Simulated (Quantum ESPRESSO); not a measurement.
# Mn2As: which magnetic order is lowest

Does Mn2As prefer parallel or opposed moments, or none?

Program: Quantum ESPRESSO 7.5. Level of theory: PBE; plane waves with GBRV 1.5 PBE potentials, no spin-orbit coupling. Results are calculated unless marked as measured.

### Step 1. The starting structure

It takes space group P4/nmm (No. 129, tetragonal). The conventional cell has a = 3.769 Å, b = 3.769 Å, c = 6.278 Å, α = 90.00°, β = 90.00°, γ = 90.00°. Nearest to Mn lie 4 As at 2.51 Å and 8 Mn at 2.67 to 2.80 Å. Nearest to Mn lie 5 As at 2.54 to 2.70 Å and 4 Mn at 2.80 Å. As has 9 Mn at 2.51 to 2.70 Å nearest. Farther neighbours are not listed.

The cell comes from the Crystallography Open Database.

### Step 2. Run 1 (ferro ++++)

The signs are those of the starting moments on the seeded atoms, the atoms that are given a moment.

pw.in reads:

```
&CONTROL
  calculation = 'scf'
  prefix = 'pwscf'
  outdir = './tmp'
  pseudo_dir = './pseudo'
  disk_io = 'nowf'
/
&SYSTEM
  ibrav = 0
  celldm(1) = 8
  nat = 6
  ntyp = 2
  ecutwfc = 40
  ecutrho = 280
  nbnd = 53
  occupations = 'smearing'
  smearing = 'fd'
  degauss = 0.00367493
  nspin = 2
  starting_magnetization(1) = 0.2333
  starting_magnetization(2) = 0
/
&ELECTRONS
  conv_thr = 1.2d-08
  electron_maxstep = 150
  mixing_beta = 0.3
/
ATOMIC_SPECIES
Mn     54.9380 mn_pbe_v1.5.uspp.F.UPF
As     74.9216 as_pbe_v1.uspp.F.UPF
CELL_PARAMETERS alat
   0.8902972204643    0.0000000000000    0.0000000000000
   0.0000000000000    0.8902972204643    0.0000000000000
   0.0000000000000    0.0000000000000    1.4829625763001
ATOMIC_POSITIONS crystal
Mn      0.0000000000    0.0000000000    0.0000000000
Mn      0.5000000000    0.5000000000    0.0000000000
Mn      0.5000000000    0.0000000000    0.6700000000
Mn      0.0000000000    0.5000000000    0.3300000000
As      0.5000000000    0.0000000000    0.2650000000
As      0.0000000000    0.5000000000    0.7350000000
K_POINTS automatic
8 8 8 0 0 0
```

Command:

```sh
$ OMP_NUM_THREADS=1 mpirun -n 4 pw.x -nk 4 -in pw.in > pw.out
```

What it wrote:

```text
Program PWSCF v.7.5 starts

     Message from routine setup:
     using ibrav=0 with symmetry is DISCOURAGED, use correct ibrav instead

     K-points division:     npool     =       4
     Subspace diagonalization in iterative solution of the eigenvalue problem:

     G-vector sticks info
     --------------------
     sticks:   dense  smooth     PW     G-vecs:    dense   smooth      PW
     Sum        1117     657    193                47547    20535    3491

     Using Slab Decomposition

     bravais-lattice index     =            0
     lattice parameter (alat)  =       8.0000  a.u.
     unit-cell volume          =     601.8249 (a.u.)^3
     number of atoms/cell      =            6
     number of atomic types    =            2
     number of electrons       =        70.00
     number of Kohn-Sham states=           53
     kinetic-energy cutoff     =      40.0000  Ry
     charge density cutoff     =     280.0000  Ry
     scf convergence threshold =      1.2E-08
     mixing beta               =       0.3000
     number of iterations used =            8  plain     mixing
     Exchange-correlation= SLA  PW   PBE  PBE
                           (   1   4   3   4   0   0   0)

     celldm(1)=   8.000000  celldm(2)=   0.000000  celldm(3)=   0.000000
     celldm(4)=   0.000000  celldm(5)=   0.000000  celldm(6)=   0.000000

     crystal axes: (cart. coord. in units of alat)
               a(1) = (   0.890297   0.000000   0.000000 )
               a(2) = (   0.000000   0.890297   0.000000 )
               a(3) = (   0.000000   0.000000   1.482963 )

     reciprocal axes: (cart. coord. in units 2 pi/alat)
               b(1) = (  1.123220  0.000000  0.000000 )
               b(2) = (  0.000000  1.123220  0.000000 )
               b(3) = (  0.000000  0.000000  0.674326 )

     PseudoPot. # 1 for Mn read from file:
     mn_pbe_v1.5.uspp.F.UPF
     Pseudo is Ultrasoft + core correction, Zval = 15.0
     Generated by new atomic code, or converted to UPF format
     Using radial grid of  859 points,  6 beta functions with:
                l(1) =   0
                l(2) =   0
                l(3) =   1
                l(4) =   1
                l(5) =   2
                l(6) =   2
     Q(r) pseudized with  8 coefficients,  rinner =    0.950   0.950   0.950
                                                       0.950   0.950

     PseudoPot. # 2 for As read from file:
     as_pbe_v1.uspp.F.UPF
     Pseudo is Ultrasoft + core correction, Zval =  5.0
     Generated by new atomic code, or converted to UPF format
     Using radial grid of  875 points,  6 beta functions with:
                l(1) =   0
                l(2) =   0
                l(3) =   1
                l(4) =   1
                l(5) =   2
                l(6) =   2
     Q(r) pseudized with  8 coefficients,  rinner =    1.300   1.300   1.300
                                                       1.300   1.300

     atomic species   valence    mass     pseudopotential
     Mn               15.00    54.93800     Mn( 1.00)
     As                5.00    74.92160     As( 1.00)

     Starting magnetic structure
     atomic species   magnetization
     Mn              0.233
     As              0.000

     16 Sym. Ops., with inversion, found ( 8 have fractional translation)

   Cartesian axes

     site n.     atom                  positions (alat units)
         1        Mn     tau(   1) = (   0.0000000   0.0000000   0.0000000  )
         2        Mn     tau(   2) = (   0.4451486   0.4451486   0.0000000  )
         3        Mn     tau(   3) = (   0.4451486   0.0000000   0.9935849  )
         4        Mn     tau(   4) = (   0.0000000   0.4451486   0.4893777  )
         5        As     tau(   5) = (   0.4451486   0.0000000   0.3929851  )
         6        As     tau(   6) = (   0.0000000   0.4451486   1.0899775  )

     number of k points=    75  Fermi-Dirac smearing, width (Ry)=  0.0037
                       cart. coord. in units 2pi/alat
        k(    1) = (   0.0000000   0.0000000   0.0000000), wk =   0.0019531
        k(    2) = (   0.0000000   0.0000000   0.0842907), wk =   0.0039062
        k(    3) = (   0.0000000   0.0000000   0.1685815), wk =   0.0039062
        k(    4) = (   0.0000000   0.0000000   0.2528722), wk =   0.0039062
        k(    5) = (   0.0000000   0.0000000  -0.3371629), wk =   0.0019531
        [... 70 further k-points ...]

     Dense  grid:    47547 G-vectors     FFT dimensions: (  40,  40,  64)

     Smooth grid:    20535 G-vectors     FFT dimensions: (  30,  30,  48)

     Check: negative core charge=   -0.000039
     Generating pointlists ...
     new r_m :   0.2449 (alat units)  1.9595 (a.u.) for type    1
     new r_m :   0.2449 (alat units)  1.9595 (a.u.) for type    2

     Initial potential from superposition of free atoms

     starting charge      67.9992, renormalised to      70.0000
     Starting wfcs are   60 randomized atomic wfcs

     Self-consistent Calculation

     iteration #  1     ecut=    40.00 Ry     beta= 0.30
     Davidson diagonalization with overlap
     ethr =  1.00E-02,  avg # of iterations =  3.1

     total energy              =    -924.17641518 Ry
     estimated scf accuracy    <       4.82771171 Ry

     total magnetization       =     9.59 Bohr mag/cell
     absolute magnetization    =     9.91 Bohr mag/cell

     iteration #  2     ecut=    40.00 Ry     beta= 0.30
     Davidson diagonalization with overlap
     ethr =  6.90E-03,  avg # of iterations =  2.1

     total energy              =    -923.96837716 Ry
     estimated scf accuracy    <       8.57492282 Ry

     total magnetization       =     9.20 Bohr mag/cell
     absolute magnetization    =     9.75 Bohr mag/cell

     iteration #  3     ecut=    40.00 Ry     beta= 0.30
     Davidson diagonalization with overlap
     ethr =  6.90E-03,  avg # of iterations =  1.2

     total energy              =    -924.28544042 Ry
     estimated scf accuracy    <      30.90659551 Ry

     total magnetization       =     4.82 Bohr mag/cell
     absolute magnetization    =     5.35 Bohr mag/cell

     [... further iterations left out ...]

     iteration # 13     ecut=    40.00 Ry     beta= 0.30
     Davidson diagonalization with overlap
     ethr =  2.14E-09,  avg # of iterations =  4.9

     negative rho (up, down):  0.000E+00 4.726E-07

     total energy              =    -925.42232594 Ry
     estimated scf accuracy    <       0.00000042 Ry

     total magnetization       =    10.56 Bohr mag/cell
     absolute magnetization    =    11.35 Bohr mag/cell

     iteration # 14     ecut=    40.00 Ry     beta= 0.30
     Davidson diagonalization with overlap
     ethr =  5.98E-10,  avg # of iterations =  1.7

     negative rho (up, down):  0.000E+00 2.382E-08

     total energy              =    -925.42232619 Ry
     estimated scf accuracy    <       0.00000021 Ry

     total magnetization       =    10.56 Bohr mag/cell
     absolute magnetization    =    11.35 Bohr mag/cell

     iteration # 15     ecut=    40.00 Ry     beta= 0.30
     Davidson diagonalization with overlap
     ethr =  3.00E-10,  avg # of iterations =  1.6

     total energy              =    -925.42232630 Ry
     estimated scf accuracy    <       0.00000002 Ry

     total magnetization       =    10.56 Bohr mag/cell
     absolute magnetization    =    11.35 Bohr mag/cell

     iteration # 16     ecut=    40.00 Ry     beta= 0.30
     Davidson diagonalization with overlap
     ethr =  3.32E-11,  avg # of iterations =  3.4

     Magnetic moment per site  (integrated on atomic sphere of radius R)
     atom   1 (R=0.245)  charge= 13.3785  magn=  1.9962
     atom   2 (R=0.245)  charge= 13.3785  magn=  1.9962
     atom   3 (R=0.245)  charge= 13.2107  magn=  3.2436
     atom   4 (R=0.245)  charge= 13.2107  magn=  3.2436
     atom   5 (R=0.245)  charge=  2.8892  magn= -0.1081
     atom   6 (R=0.245)  charge=  2.8892  magn= -0.1081

     End of self-consistent calculation

     Number of k-points >= 100: set verbosity='high' to print the bands.

     the Fermi energy is    13.6995 ev

!    total energy              =    -925.42232638 Ry
     estimated scf accuracy    <          1.7E-09 Ry
     smearing contrib. (-TS)   =      -0.00272886 Ry
     internal energy E=F+TS    =    -925.41959751 Ry

     The total energy is F=E-TS. E is the sum of the following terms:
     one-electron contribution =    -506.17401960 Ry
     hartree contribution      =     284.87522665 Ry
     xc contribution           =    -169.80238802 Ry
     ewald contribution        =    -534.31841654 Ry

     total magnetization       =    10.56 Bohr mag/cell
     absolute magnetization    =    11.34 Bohr mag/cell

     convergence has been achieved in  16 iterations

=------------------------------------------------------------------------------=
   JOB DONE.
=------------------------------------------------------------------------------=
```

It took 2 min on 4 MPI ranks of Arm Neoverse V2, shared host; peak memory 0.76 GiB.

Spin moment in the atom's sphere by atom:

```csv
atom,spin moment in the atom's sphere (μB)
Mn1,2.00
Mn2,2.00
Mn3,3.24
Mn4,3.24
As5,-0.11
As6,-0.11
```

Numbers from this step:

```
smearing term TS       : 0.03713 eV
magnetization          : 10.56 μB
absolute magnetization : 11.35 μB
final state            : ferromagnetic
```

### Step 3. Run 2, typed as antiferro +−+−

pw.in reads:

```
&CONTROL
  calculation = 'scf'
  prefix = 'pwscf'
  outdir = './tmp'
  pseudo_dir = './pseudo'
  disk_io = 'nowf'
/
&SYSTEM
  ibrav = 0
  celldm(1) = 8
  nat = 6
  ntyp = 3
  ecutwfc = 40
  ecutrho = 280
  nbnd = 46
  occupations = 'smearing'
  smearing = 'fd'
  degauss = 0.00367493
  nspin = 2
  starting_magnetization(1) = 0.2333
  starting_magnetization(2) = -0.2333
  starting_magnetization(3) = 0
/
&ELECTRONS
  conv_thr = 1.2d-08
  electron_maxstep = 150
  mixing_beta = 0.3
/
ATOMIC_SPECIES
Mn1    54.9380 mn_pbe_v1.5.uspp.F.UPF
Mn2    54.9380 mn_pbe_v1.5.uspp.F.UPF
As     74.9216 as_pbe_v1.uspp.F.UPF
CELL_PARAMETERS alat
   0.8902972204643    0.0000000000000    0.0000000000000
   0.0000000000000    0.8902972204643    0.0000000000000
   0.0000000000000    0.0000000000000    1.4829625763001
ATOMIC_POSITIONS crystal
Mn1     0.0000000000    0.0000000000    0.0000000000
Mn2     0.5000000000    0.5000000000    0.0000000000
Mn1     0.5000000000    0.0000000000    0.6700000000
Mn2     0.0000000000    0.5000000000    0.3300000000
As      0.5000000000    0.0000000000    0.2650000000
As      0.0000000000    0.5000000000    0.7350000000
K_POINTS automatic
8 8 8 0 0 0
```

What it wrote:

```text
[banner, memory and clock lines left out]
Program PWSCF v.7.5 starts

     Message from routine setup:
     using ibrav=0 with symmetry is DISCOURAGED, use correct ibrav instead

     bravais-lattice index     =            0
     lattice parameter (alat)  =       8.0000  a.u.
     unit-cell volume          =     601.8249 (a.u.)^3
     number of atoms/cell      =            6
     number of atomic types    =            3
     number of electrons       =        70.00
     number of Kohn-Sham states=           46
     kinetic-energy cutoff     =      40.0000  Ry
     charge density cutoff     =     280.0000  Ry
     scf convergence threshold =      1.2E-08
     mixing beta               =       0.3000
     number of iterations used =            8  plain     mixing
     Exchange-correlation= SLA  PW   PBE  PBE
                           (   1   4   3   4   0   0   0)

     celldm(1)=   8.000000  celldm(2)=   0.000000  celldm(3)=   0.000000
     celldm(4)=   0.000000  celldm(5)=   0.000000  celldm(6)=   0.000000

     crystal axes: (cart. coord. in units of alat)
               a(1) = (   0.890297   0.000000   0.000000 )
               a(2) = (   0.000000   0.890297   0.000000 )
               a(3) = (   0.000000   0.000000   1.482963 )

     reciprocal axes: (cart. coord. in units 2 pi/alat)
               b(1) = (  1.123220  0.000000  0.000000 )
               b(2) = (  0.000000  1.123220  0.000000 )
               b(3) = (  0.000000  0.000000  0.674326 )

     PseudoPot. # 1 for Mn read from file:
     mn_pbe_v1.5.uspp.F.UPF
     Pseudo is Ultrasoft + core correction, Zval = 15.0

     PseudoPot. # 2 for Mn read from file:
     mn_pbe_v1.5.uspp.F.UPF
     Pseudo is Ultrasoft + core correction, Zval = 15.0

     PseudoPot. # 3 for As read from file:
     as_pbe_v1.uspp.F.UPF
     Pseudo is Ultrasoft + core correction, Zval =  5.0

     atomic species   valence    mass     pseudopotential
     Mn1              15.00    54.93800     Mn( 1.00)
     Mn2              15.00    54.93800     Mn( 1.00)
     As                5.00    74.92160     As( 1.00)

     Starting magnetic structure
     atomic species   magnetization
     Mn1             0.233
     Mn2            -0.233
     As              0.000

      4 Sym. Ops. (no inversion) found

   Cartesian axes

     site n.     atom                  positions (alat units)
         1        Mn1    tau(   1) = (   0.0000000   0.0000000   0.0000000  )
         2        Mn2    tau(   2) = (   0.4451486   0.4451486   0.0000000  )
         3        Mn1    tau(   3) = (   0.4451486   0.0000000   0.9935849  )
         4        Mn2    tau(   4) = (   0.0000000   0.4451486   0.4893777  )
         5        As     tau(   5) = (   0.4451486   0.0000000   0.3929851  )
         6        As     tau(   6) = (   0.0000000   0.4451486   1.0899775  )

     number of k points=   125  Fermi-Dirac smearing, width (Ry)=  0.0037

     Number of k-points >= 100: set verbosity='high' to print them.

     Dense  grid:    47547 G-vectors     FFT dimensions: (  40,  40,  64)

     Smooth grid:    20535 G-vectors     FFT dimensions: (  30,  30,  48)

     Check: negative core charge=   -0.000039
     Generating pointlists ...
     new r_m :   0.2449 (alat units)  1.9595 (a.u.) for type    1
     new r_m :   0.2449 (alat units)  1.9595 (a.u.) for type    2
     new r_m :   0.2449 (alat units)  1.9595 (a.u.) for type    3

     Initial potential from superposition of free atoms

     starting charge      67.9992, renormalised to      70.0000
     Starting wfcs are   60 randomized atomic wfcs

     Self-consistent Calculation

     iteration #  1     ecut=    40.00 Ry     beta= 0.30
     Davidson diagonalization with overlap
     ethr =  1.00E-02,  avg # of iterations =  2.1

     total energy              =    -924.32987472 Ry
     estimated scf accuracy    <       4.53345451 Ry

     total magnetization       =     0.00 Bohr mag/cell
     absolute magnetization    =    10.83 Bohr mag/cell

     iteration #  2     ecut=    40.00 Ry     beta= 0.30
     Davidson diagonalization with overlap
     ethr =  6.48E-03,  avg # of iterations =  2.9

     total energy              =    -924.10922885 Ry
     estimated scf accuracy    <       7.66423664 Ry

     total magnetization       =    -0.00 Bohr mag/cell
     absolute magnetization    =     9.85 Bohr mag/cell

     [... further iterations left out ...]

     iteration # 21     ecut=    40.00 Ry     beta= 0.30
     Davidson diagonalization with overlap
     ethr =  1.48E-10,  avg # of iterations =  2.6

     negative rho (up, down):  6.796E-05 6.798E-05

     total energy              =    -925.42900695 Ry
     estimated scf accuracy    <       0.00000026 Ry

     total magnetization       =     0.00 Bohr mag/cell
     absolute magnetization    =    12.33 Bohr mag/cell

     iteration # 22     ecut=    40.00 Ry     beta= 0.30
     Davidson diagonalization with overlap
     ethr =  1.48E-10,  avg # of iterations =  1.9

     negative rho (up, down):  6.771E-05 6.773E-05

     Magnetic moment per site  (integrated on atomic sphere of radius R)
     atom   1 (R=0.245)  charge= 13.3728  magn=  2.2979
     atom   2 (R=0.245)  charge= 13.3728  magn= -2.2979
     atom   3 (R=0.245)  charge= 13.1978  magn=  3.3707
     atom   4 (R=0.245)  charge= 13.1978  magn= -3.3707
     atom   5 (R=0.245)  charge=  2.9140  magn= -0.0089
     atom   6 (R=0.245)  charge=  2.9140  magn=  0.0089

     End of self-consistent calculation

     Number of k-points >= 100: set verbosity='high' to print the bands.

     the Fermi energy is    13.8603 ev

!    total energy              =    -925.42900698 Ry
     estimated scf accuracy    <          6.1E-09 Ry
     smearing contrib. (-TS)   =      -0.00323683 Ry
     internal energy E=F+TS    =    -925.42577015 Ry

     The total energy is F=E-TS. E is the sum of the following terms:
     one-electron contribution =    -505.84205086 Ry
     hartree contribution      =     284.63716074 Ry
     xc contribution           =    -169.90246349 Ry
     ewald contribution        =    -534.31841654 Ry

     total magnetization       =     0.00 Bohr mag/cell
     absolute magnetization    =    12.33 Bohr mag/cell

     convergence has been achieved in  22 iterations
```

The job ended after 3.6 min (4 MPI ranks; peak memory 0.93 GiB).

Spin moment in the atom's sphere by atom:

```csv
atom,spin moment in the atom's sphere (μB)
Mn1,2.30
Mn2,-2.30
Mn3,3.37
Mn4,-3.37
As5,-0.01
As6,0.01
```

Numbers from this step:

```
smearing term TS       : 0.04404 eV
magnetization          : 0 μB
absolute magnetization : 12.33 μB
final state            : antiferromagnetic
```

(Continued in part 2 of 2.)

[Logs and program files are shortened in this print: banners, set-up blocks, solver, clock and traceback lines can be left out without a mark of their own.]

[Logs are printed without paths, hosts, clocks, repeated set-up lines and the standing remarks that a program may print on its own settings, such as how far it seeks lower states.]

[Hosts, paths, dates, database ids (printed as entryN), source tags and the programs' standing remarks are cut or masked in the printed files.]

[Where a cell is said to come from a database of computed structures, the database is the Materials Project.]
